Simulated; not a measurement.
# Quasiparticle gap of CaSnO3 (R-3)

Aim: the quasiparticle gap of CaSnO3 (R-3), starting from HSE06.

Program: the unnamed code. Level of theory: HSE06, then G0W0 on it, plane waves, PAW. Results are calculated unless marked as measured.

**1. The starting structure**

It takes space group R-3 (No. 148, trigonal). Conventional cell: a = 5.487 Å, b = 5.487 Å, c = 15.287 Å, α = 90.00°, β = 90.00°, γ = 120.00°. Ca has 6 O at 2.29 to 2.57 Å nearest. Nearest to Sn lie 6 O at 2.01 to 2.06 Å. O has 2 Sn at 2.01 to 2.06 Å and 2 Ca at 2.29 to 2.57 Å nearest. Farther neighbours and most contacts between anions are not listed.

Structure file:

```cif
data_structure
_symmetry_space_group_name_H-M 'R-3:H'
_symmetry_Int_Tables_number 148
_cell_length_a 5.4870
_cell_length_b 5.4870
_cell_length_c 15.2865
_cell_angle_alpha 90.000
_cell_angle_beta 90.000
_cell_angle_gamma 120.000
_cell_volume 398.58
loop_
_atom_site_label
_atom_site_type_symbol
_atom_site_symmetry_multiplicity
_atom_site_Wyckoff_symbol
_atom_site_fract_x
_atom_site_fract_y
_atom_site_fract_z
_atom_site_occupancy
Ca1 Ca 6 c 0.33333 0.66667 0.03367 1
Sn1 Sn 6 c 0.00000 0.00000 0.15530 1
O1 O 18 f 0.31533 0.03767 0.23767 1
```

The cell and positions come from the Crystallography Open Database and are kept as given unless a step says otherwise. The default PAW set here is soft_2. Its files were made with PBE.

**2. HSE06 levels on the mesh and at listed points**

HSE06 mixes in a quarter of exact exchange at short range.

This step: DFT, HSE06, plane waves, PAW.

Contents of input.yaml:

```yaml
crystal:
  lattice:
    - [2.7435189152, 1.5839713842, 5.0955018022]
    - [-2.7435189152, 1.5839713842, 5.0955018022]
    - [0.0, -3.1679427685, 5.0955018022]
  atoms:
    - { symbol: Ca, position: [0.633, 0.633, 0.633] }
    - { symbol: Ca, position: [0.367, 0.367, 0.367] }
    - { symbol: Sn, position: [0.8447, 0.8447, 0.8447] }
    - { symbol: Sn, position: [0.1553, 0.1553, 0.1553] }
    - { symbol: O, position: [0.8, 0.04, 0.447] }
    - { symbol: O, position: [0.04, 0.447, 0.8] }
    - { symbol: O, position: [0.447, 0.8, 0.04] }
    - { symbol: O, position: [0.2, 0.96, 0.553] }
    - { symbol: O, position: [0.96, 0.553, 0.2] }
    - { symbol: O, position: [0.553, 0.2, 0.96] }
kpoints:
  mp_grid: { grid: [4, 4, 4] }
  band_path:
    path:
      - [0.0, 0.0, 0.0]
      - [-0.5, -0.5, -0.5]
      - [-0.5, -0.23108797, -0.76891203]
      - [-0.23108797, 0.23108797, -0.5]
      - [0.0, 0.0, -0.5]
      - [0.0, 0.36554398, -0.36554398]
      - [-0.36554398, 0.0, -0.63445602]
      - [-0.5, 0.0, -0.5]
      - [0.1666666667, 0.3333333333, -0.1666666667]
    npoints: 1
hamiltonian:
  xc: hse06
scf:
  occupations: { method: fixed }
  n_extra_bands: 7
output:
  eigenvalues: true
  write_density: true
  write_potential: true
  elf: true
  volumetric_format: npy
```

Launch:

```console
$ dft run input.yaml --threads 3 --pin off --max-ram 64512MiB --backend cuda --events-out ev --progress --plain --runs-dir out --devices 1 --max-vram 24GiB  # rebuilt from the run's record
```

Numbers of over 12 decimals in the logs are rounded to 6 here.

Log:

```text
scf.n_extra_bands = 7 over 42 filled bands (N_el = 84.0): the run solves 49 bands
GPUs: using 1 of 1 available (devices: 1).
Engine: dft, x86_64-unknown-linux-gnu
Pseudopotentials: kind: paw
Pseudopotential: Ca, paw, valence charge 10, recommended cutoff 420 eV (normal), Ca.paw
Pseudopotential: Sn, paw, valence charge 14, recommended cutoff 420 eV (normal), Sn.paw
Pseudopotential: O, paw, valence charge 6, recommended cutoff 420 eV (normal), O.paw
Functional definition: HSE06
  parameter a = 0.25
  parameter omega = 0.11/bohr
  exchange = pbe_x - a*pbe_x_sr(omega) + a*exact_x_sr(omega)
  correlation = pbe_c
davidson cushion auto → on  (no smearing: the cushion is to keep the highest requested band from converging to the state above it; pin scf.eigensolver.cushion to override)
device memory: the entry about to start is reckoned to put 3.4 GiB on a device that reports 66.5 GiB free (of which the cap on the GPU budget leaves the run 24.0 GiB)
GPU FFT provider: cuFFT
GPU libraries: cuBLAS 13.8.2, cuFFT 12.4.0, cuSOLVER 12.3.4
Crystal: 10 atoms, lattice volume = 132.860 Å³
Basis set: ecut = 420 eV, 2579 PW (Γ)
Bands: 49, of which v1, the nominal top of the filled ones, is band 42 counted from 1 (41 counted from 0)
Symmetry: 6 space group operations
Space group: R-3 (ITA 148), of the structure as read, at distance tolerance 5.1e-5 Å
k-points: 14 of 64
Non-local potential: Ca, projectors of the file, l = 0: 3, l = 1: 2, l = 2: 2
Non-local potential: Sn, projectors of the file, l = 0: 2, l = 1: 2, l = 2: 2, l = 3: 2
Non-local potential: O, projectors of the file, l = 0: 2, l = 1: 2, l = 2: 1
PAW form: soft (Blöchl's): semilocal exchange-correlation on the pseudo side does not see the compensation charge
PAW frozen core: Ca, regenerated for the run's functional, and the local potential with it (the file was generated under x = pbe(κ = 0.804, μ = 0.219515), c = pbe(β = 0.066725))
PAW frozen core: Sn, regenerated for the run's functional, and the local potential with it (the file was generated under x = pbe(κ = 0.804, μ = 0.219515), c = pbe(β = 0.066725))
PAW frozen core: O, regenerated for the run's functional, and the local potential with it (the file was generated under x = pbe(κ = 0.804, μ = 0.219515), c = pbe(β = 0.066725))
PAW one-centre angular grid: Ca, 110 points (default); XC on 64 Gauss nodes
PAW one-centre angular grid: Sn, 590 points (default); XC on 64 Gauss nodes
PAW one-centre angular grid: O, 110 points (default); XC on 96 Gauss nodes
Initial density: superposition of atomic densities (neutral atoms: chi_scale 0, normalization atom), corrected by the library's trained network
Initial wavefunctions: pseudopotential atomic-orbital guess
GPU buffer pool allocated for 91125 grid points (all kernels)
GPU transforms: local potential and band sums: pruned to the plane-wave sphere, on 45×45×45
Functional: x = pbe(κ = 0.804, μ = 0.219515), c = pbe(β = 0.066725), warm-up for x = pbe(κ = 0.804, μ = 0.219515) + 0.25 (exact − pbe) at short range (hse, ω = 0.207870 Å⁻¹), c = pbe(β = 0.066725); HSE06 as pw.x's `hse` composes it (authors' and Libxc's form: `xc: wpbeh`)
SCF iter   1: F=—  HF=-19093.724871 eV  |F-HF|=—  |Δ(HF+E_count)|=         —  Δρ=1.35e-3  dr2=1.23e-3  ethr=1.77e-3  ⟨swp⟩=10.5  Hψ=3813  notcnv=0
preconditioner: auto → none  [insulator: Δε(μ)=3.443 eV  Ē_g=17.577 eV  n_scr=34 (ndim 8)  ℏωp=28.8 eV  f_vac=0.048]
SCF iter   2: F=-19093.729520 eV  HF=-19093.729361 eV  |F-HF|=1.59e-4  |Δ(HF+E_count)|=   4.49e-3  Δρ=8.22e-4  dr2=5.03e-4  ethr=1.46e-6  ⟨swp⟩=5.5  Hψ=2913  notcnv=0  defer=1
SCF 1 stopped early in 2 iterations: F = -19093.729520 eV  dr2 = 5.03e-4
  greatest PAW one-centre occupation: 0.996 electrons in one spin orbital (limit 2), on the Sn atom at site 3 (counted from 0), in its partial waves of l = 2
device memory: the entry about to start is reckoned to put 4.0 GiB on a device that reports 66.5 GiB free (of which the cap on the GPU budget leaves the run 24.0 GiB)
GPU FFT provider: cuFFT
GPU libraries: cuBLAS 13.8.2, cuFFT 12.4.0, cuSOLVER 12.3.4
Initial density: handed on by an earlier stage of this run
Initial wavefunctions: those handed on with the density
GPU buffer pool allocated for 91125 grid points (all kernels)
GPU transforms: local potential and band sums: pruned to the plane-wave sphere, on 45×45×45
Functional: x = pbe(κ = 0.804, μ = 0.219515) + 0.25 (exact − pbe) at short range (hse, ω = 0.207870 Å⁻¹), c = pbe(β = 0.066725); HSE06 as pw.x's `hse` composes it (authors' and Libxc's form: `xc: wpbeh`)
Exchange kernel: α = 0.2500, screened, ω = 0.2079 Å⁻¹, Wigner–Seitz truncation, v(0) = 1046.2774 eV·Å³, q-mesh 4×4×4, nearest image of the exchange supercell L = 21.95 Å, pair-density grid 25×25×25, without the augmentation charges, whose exchange is taken in its separable form by FFT convolution over the k-point mesh (sized by the pseudopotential files, 32×32×40 at the most), smooth part of the exact exchange by density-matrix convolution in up to 4.12 GiB of GPU memory as planned if the GPU has room (build and FFT work areas not counted)
Frozen-core exchange: fock
SCF iter   1: F=—  HF=-19102.710983 eV  |F-HF|=—  |Δ(HF+E_count)|=         —  Δρ=8.93e-3  dr2=9.10e-2  ethr=5.99e-6  ⟨swp⟩=9.0  Hψ=3674  notcnv=0
preconditioner: auto → none  [insulator: Δε(μ)=5.048 eV  Ē_g=20.307 eV  n_scr=34 (ndim 8)  ℏωp=28.8 eV  f_vac=0.047]
SCF iter   2: F=—  HF=-19102.683370 eV  |F-HF|=—  |Δ(HF+E_count)|=   2.76e-2  Δρ=5.35e-3  dr2=1.68e-2  ethr=5.99e-6  ⟨swp⟩=5.0  Hψ=2645  notcnv=0
SCF iter   3: F=—  HF=-19102.720495 eV  |F-HF|=—  |Δ(HF+E_count)|=   3.71e-2  Δρ=2.68e-3  dr2=8.59e-3  ethr=5.99e-6  ⟨swp⟩=5.0  Hψ=2261  notcnv=0
iter 4 solved again at ethr=2.00e-7 eV; its pass at ethr=5.99e-6 eV (dr2=1.68e-4 eV) is discarded
SCF iter   4: F=—  HF=-19102.717765 eV  |F-HF|=—  |Δ(HF+E_count)|=   2.73e-3  Δρ=4.23e-4  dr2=3.11e-4  ethr=2.00e-7  ⟨swp⟩=3.1  Hψ=3480  notcnv=0
SCF iter   5: F=—  HF=-19102.718945 eV  |F-HF|=—  |Δ(HF+E_count)|=   1.18e-3  Δρ=5.20e-4  dr2=3.29e-4  ethr=2.00e-7  ⟨swp⟩=5.7  Hψ=2189  notcnv=0
SCF iter   6: F=-19102.718834 eV  HF=-19102.718846 eV  |F-HF|=1.23e-5  |Δ(HF+E_count)|=   9.90e-5  Δρ=1.06e-4  dr2=2.03e-5  ethr=2.00e-7  ⟨swp⟩=4.0  Hψ=2124  notcnv=0
SCF 2 stopped early in 6 iterations: F = -19102.718834 eV  dr2 = 2.03e-5
  greatest PAW one-centre occupation: 0.996 electrons in one spin orbital (limit 2), on the Ca atom at site 1 (counted from 0), in its partial waves of l = 0
hybrid outer 1: dexx = +4.518e-2 eV, tail = 2.16e-4 eV
GPU FFT provider: cuFFT
GPU libraries: cuBLAS 13.8.2, cuFFT 12.4.0, cuSOLVER 12.3.4
GPU buffer pool allocated for 91125 grid points (all kernels)
GPU transforms: local potential and band sums: pruned to the plane-wave sphere, on 45×45×45
Exchange kernel: α = 0.2500, screened, ω = 0.2079 Å⁻¹, Wigner–Seitz truncation, v(0) = 1046.2774 eV·Å³, q-mesh 4×4×4, nearest image of the exchange supercell L = 21.95 Å, pair-density grid 25×25×25, without the augmentation charges, whose exchange is taken in its separable form by FFT convolution over the k-point mesh (sized by the pseudopotential files, 32×32×40 at the most), smooth part of the exact exchange by density-matrix convolution in up to 4.12 GiB of GPU memory as planned if the GPU has room (build and FFT work areas not counted)
Frozen-core exchange: fock
SCF iter   1: F=—  HF=-19102.717596 eV  |F-HF|=—  |Δ(HF+E_count)|=         —  Δρ=7.43e-5  dr2=6.27e-6  ethr=1.29e-6  ⟨swp⟩=4.6  Hψ=1662  notcnv=0
preconditioner: auto → none  [insulator: Δε(μ)=5.038 eV  Ē_g=20.249 eV  n_scr=34 (ndim 8)  ℏωp=28.8 eV  f_vac=0.055]
iter 2 solved again at ethr=4.02e-10 eV; its pass at ethr=6.55e-9 eV (dr2=3.37e-7 eV) is discarded
SCF iter   2: F=—  HF=-19102.717599 eV  |F-HF|=—  |Δ(HF+E_count)|=   3.69e-6  Δρ=2.65e-5  dr2=6.46e-7  ethr=4.02e-10  ⟨swp⟩=2.0  Hψ=4042  notcnv=0
SCF iter   3: F=—  HF=-19102.717603 eV  |F-HF|=—  |Δ(HF+E_count)|=   3.95e-6  Δρ=9.88e-6  dr2=1.13e-7  ethr=4.02e-10  ⟨swp⟩=6.8  Hψ=2809  notcnv=0  defer=7
SCF iter   4: F=-19102.717603 eV  HF=-19102.717603 eV  |F-HF|=5.19e-9  |Δ(HF+E_count)|=   5.96e-8  Δρ=3.95e-6  dr2=1.18e-8  ethr=1.29e-10  ⟨swp⟩=4.0  Hψ=2200  notcnv=0
SCF 3 converged in 4 iterations: F = -19102.717603 eV  dr2 = 1.18e-8
hybrid outer 2: dexx = +3.547e-6 eV, tail = 1.15e-7 eV, Δε = 2.92e-3 eV (about 9.41e-5 eV left of the loop's levels)
device memory: the entry about to start is reckoned to put 1.3 GiB on a device that reports 66.5 GiB free (of which the cap on the GPU budget leaves the run 24.0 GiB)
NSCF: frozen V_eff on 9 k-points
hybrid SCF converged: 2 outer / 10 inner (+2 warm-up), last move |dexx| = 3.55e-6 eV, tail = 1.15e-7 eV
Stability not checked: this state was not tested for a lower state beside it, because the functional holds exact exchange (a hybrid, or Hartree-Fock), whose exchange loop this test does not read (fock_operator; see scf.lower_state_search)
Free energy (F): -19102.717603 eV
Frozen-core exchange: fock
Harris-Foulkes:  -19102.717603 eV  (|F-HF|=5.19e-9)
Internal energy: -19102.717603 eV  (E = F + TS)
E sigma→0 (E₀):  -19102.717603 eV
Fermi energy:    6.584071 eV
--- Per-component energies (eV) ---
  E_band       = -536.388343
  E_kinetic    = 2005.853025
  E_local      = -5359.791794  (includes V_loc(G=0)·N_el)
  E_nonlocal   = 348.909597
  E_hartree    = 2420.209039
  E_xc         = -1175.161502
  E_vxc        = -875.948936  (∫ρ·V_xc dr)
  E_exx        = -249.517289  (= α·E_x^exact, valence–valence)
  E_paw        = -11034.164200  (= ΣΔE_a)
  E_vpaw       = -996.807184  (= ΣTr[D̂ρ^β])
  E_aug_tail   = 0.014530  (compensation charges beyond the density's cutoff)
  E_ewald      = -6059.122345
  E_core_change = 0.053336  (= ΣΔE_core)
  E_smearing   = -0.000000  (= −TS)
  E_closure    = 0.000000  (closes the sum)
  Σ components = -19102.717603   (vs F -19102.717603, Δ=0.00e0)
--- Band table (eV; the first three rows and the last of 14) ---
  k-point 0: bands = [... 38 lower, 6.2279, 6.2379, 6.2915, 6.2915, 11.6223, 15.1801, 15.4512, 15.4512, ... 3 higher]
  k-point 1: bands = [... 38 lower, 6.2380, 6.2739, 6.3731, 6.5108, 12.6948, 14.8961, 15.1313, 15.2706, ... 3 higher]
  k-point 2: bands = [... 38 lower, 6.3185, 6.3497, 6.3691, 6.3711, 14.1140, 14.7260, 15.1608, 15.2088, ... 3 higher]
  k-point 13: bands = [... 38 lower, 6.3972, 6.3972, 6.3981, 6.3981, 13.1335, 14.8588, 15.6715, 15.6715, ... 3 higher]
```

Wall time 36 s (1 × NVIDIA H100 80GB HBM3 (shared by 3 runs) with 3 threads of AMD EPYC 7R13 (Zen 3), shared host); peak memory 1.6 GiB; 73 s of CPU time.

This step gave:

```
gap                     : 5.028 eV
valence top at          : k = (0.167, 0.333, -0.167)
conduction bottom at    : Γ
least direct gap        : 5.331 eV
exact-exchange fraction : 0.25
```

Over mesh and listed points the gap is 5.028 eV, from k = (0.167, 0.333, -0.167) to k = Γ. The least direct gap found is 5.331 eV, at k = Γ. On the 4×4×4 mesh alone the same run gives 5.038 eV, so that mesh misses an edge of HSE06: 5.038 − 5.028 = +0.010 eV.

Valence density in the ac plane of the conventional cell at fractional y = 0.000, with atoms of Ca and Sn and O within 0.2 Å of it. It is the smooth field of the valence electrons, not physical close to the nuclei.

Ten steps, logarithmic in the rise over the least value, from '0' (0 e/Å³) to '9' (13 e/Å³), each cell a mean:
```
000122110000000
112466520000011
653577531001246
984333211111369
753110012455457
221100013687532
110000012465311
542000000111135
874112210000268
753357752000146
211368752100001
000134432110000
000001134542100
321000247874223
763100135653357
864100001111257
432222100000023
113576410000111
334687420001123
874343211111258
974210012454369
432100024786434
000000013554210
000000000111000
```
Columns run along a (5.5 Å), rows up along c (15.3 Å), edges of the conventional cell, whose origin can differ from the input's. Atoms in or near the plane, at fractional coordinates: Ca at (0.00, 0.37), Ca at (0.00, 0.63), Sn at (0.00, 0.16), Sn at (0.00, 0.84), O at (0.32, 0.24), O at (0.39, 0.57), O at (0.68, 0.76), O at (0.61, 0.43).

Electrostatic potential energy in the ac plane of the conventional cell at fractional y = 0.000, with atoms of Ca and Sn and O within 0.2 Å of it. With pseudopotentials it is smooth inside the atoms' cores, unlike the true potential.

Ten even steps from '_' (-38 eV) to '@' (14 eV), each cell a mean:
```
@@@@@@@@@@@@@@@@@@@@@@@@@@@@@@
%%%%@@%%====##@@@@@@@@@@@@@@%%
##**##**::::**@@@@@@@@@@%%****
@@@@++%%%%%%@@@@@@@@@@%%**##@@
##****%%@@@@@@@@@@%%**####**##
##%%@@@@@@@@@@@@@@==__..**%%%%
%%@@@@@@@@@@@@@@@@##++**%%@@%%
==++%%@@@@@@@@@@@@@@@@@@%%**==
____++%%@@@@@@@@@@@@@@%%##::__
..--##%%**----##@@@@@@@@%%++::
%%%%@@@@++....++@@@@@@@@@@%%%%
@@@@@@@@@@%%%%@@@@@@@@@@@@@@@@
@@@@@@@@@@@@@@@@##**##@@@@@@@@
**##%%@@@@@@@@%%::__::%%@@%%##
__::**%%@@@@@@@@##++**%%##--__
__..**%%@@@@@@@@@@@@@@@@##--__
**##%%@@@@@@@@@@@@@@@@@@%%##**
%%@@@@++--==%%@@@@@@@@@@@@@@@@
**##%%--..::##@@@@@@@@@@@@%%##
@@##**%%%%@@@@@@@@@@@@@@##**%%
@@%%++%%@@@@@@@@@@%%####**##@@
****##@@@@@@@@@@%%::..--%%##**
@@@@@@@@@@@@@@@@@@##**%%@@@@@@
@@@@@@@@@@@@@@@@@@@@@@@@@@@@@@
```
Columns run along a (5.5 Å; values clipped at the 3rd and 97th percentile), rows up along c (15.3 Å), edges of the conventional cell, whose origin can differ from the input's. Atoms in or near the plane, at fractional coordinates: Ca at (0.00, 0.37), Ca at (0.00, 0.63), Sn at (0.00, 0.16), Sn at (0.00, 0.84), O at (0.32, 0.24), O at (0.39, 0.57), O at (0.68, 0.76), O at (0.61, 0.43).

(Part 1 of 2 ends here.)

[Paths, hosts, dates, memory and timing lines, banners, echoed tables and standing remarks are left out of the program output.]

[Logs are printed without paths, hosts, clocks, repeated set-up lines and the standing remarks that a program may print on its own settings, such as how far it seeks lower states.]

[Runs of the session that timed out or met a known fault of the program may be left out.]

[Cells called generated may have been cut or substituted from an entry of the Crystallography Open Database or the Materials Project.]

[Hosts, paths, dates, database ids (printed as entryN), source tags and the programs' standing remarks are cut or masked in the printed files.]

[Where an RPA ε∞ is given, it is that of the G0W0 mesh and is not shown converged in it. Names of k-points follow the symmetry that the program found, which can be lower than the space group named. Band edges on a path are those of the sampled points; other points can move an edge, and change direct to indirect where valleys lie close.]

[Hybrid gaps are those of their k-mesh and are not shown converged in it.]
